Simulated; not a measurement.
Entries from a set of simulations; values are calculated unless marked as measured.

## NbCd3: spectral function in the small cell's zone

The structure is cubic, space group Pm-3m (No. 221). The conventional cell has a = 4.215 Å, b = 4.215 Å, c = 4.215 Å, α = 90.00°, β = 90.00°, γ = 90.00°. Cd has 8 Cd at 2.98 Å and 4 Nb at 2.98 Å nearest. Nearest to Nb lie 12 Cd at 2.98 Å. Farther neighbours are not listed.

```xyz
4
Lattice="4.2150 0.0000 0.0000 0.0000 4.2150 0.0000 0.0000 0.0000 4.2150" Properties=species:S:1:pos:R:3 pbc="T T T"
Cd    2.1075    2.1075    0.0000
Cd    2.1075    0.0000    2.1075
Cd    0.0000    2.1075    2.1075
Nb    0.0000    0.0000    0.0000
```

```yaml
method: DFT, LDA, plane-wave PAW, default files, scalar-relativistic
program: unnamed code
settings_of_one_run: cutoff 420 eV, 8×8×8 k-mesh, Fermi-Dirac occupations, smearing width 0.05 eV, photon energies (21.2, 60, 1486.7, 5414.7, 8047.8) eV, gaussian fwhm 0.15 eV, lorentzian fwhm at zero 0.2 eV, lorentzian slope 0.03 eV per eV, sample temperature 300 K, light unpolarised, analyser angle 54.7 deg from the beam (unpolarised) or the polarisation (linear), emission gaussian fwhm 0.2 eV, DOS k mesh 12×12×12, DOS method tetrahedron, spectral half width 0.08 eV, supercell matrix ([-1, 1, 1], [1, -1, 1], [1, 1, -1]), primitive lattice ([0.0, 2.1075, 2.1075], [2.1075, 0.0, 2.1075], [2.1075, 2.1075, 0.0]) Å, paw
cost: 2 runs, 6.6 s in all on 4 threads of Intel Xeon 6975P-C (Granite Rapids), shared host (the runs of this entry)
notes: Spin–orbit coupling is left out, which matters for the heavy atoms here.
least_gap_of_the_main_run_on_its_meshes_and_path: under 0.05 eV or none
weight_of_the_stored_levels_near_the_edges_6_ev_each_way_at_most_held_by_levels_of_under_half_a_state: 70 %, in 5.3 levels a point
strongest_listed_peak_within_13_ev_of_the_zero_at_1486p7_ev: 8.3 eV binding, mostly Cd 4d
strongest_listed_peak_within_13_ev_of_the_zero_at_21p2_ev: 8.3 eV binding, mostly Cd 4d
cd_4d_centre_of_the_filled_part: -8.40 eV (9.9 states an atom)
```

In NbCd3, 8 % of the unfolded weight of the stored levels near the edges (6 eV each way at most) lies in levels of weight 0.8 or more, which follow one band of the small cell, and 70 % in levels under 0.5; close or degenerate levels can share a band's weight without a visible splitting, and the cell has no clear gap on its mesh. At 21.2 eV the valence spectrum has its highest listed peaks within 10.8 eV at 0.8 eV (Nb 4d) and 8.3 eV (Cd 4d).

[Logs are printed without paths, hosts, clocks, repeated set-up lines and the standing remarks that a program may print on its own settings, such as how far it seeks lower states.]

[Hosts, paths, dates, database ids (printed as entryN), source tags and the programs' standing remarks are cut or masked in the printed files.]

[Maps of the electrostatic potential energy from the program leave out the sawtooth potential of an applied field or a dipole correction, so their vacuum need not be flat; work functions include it.]
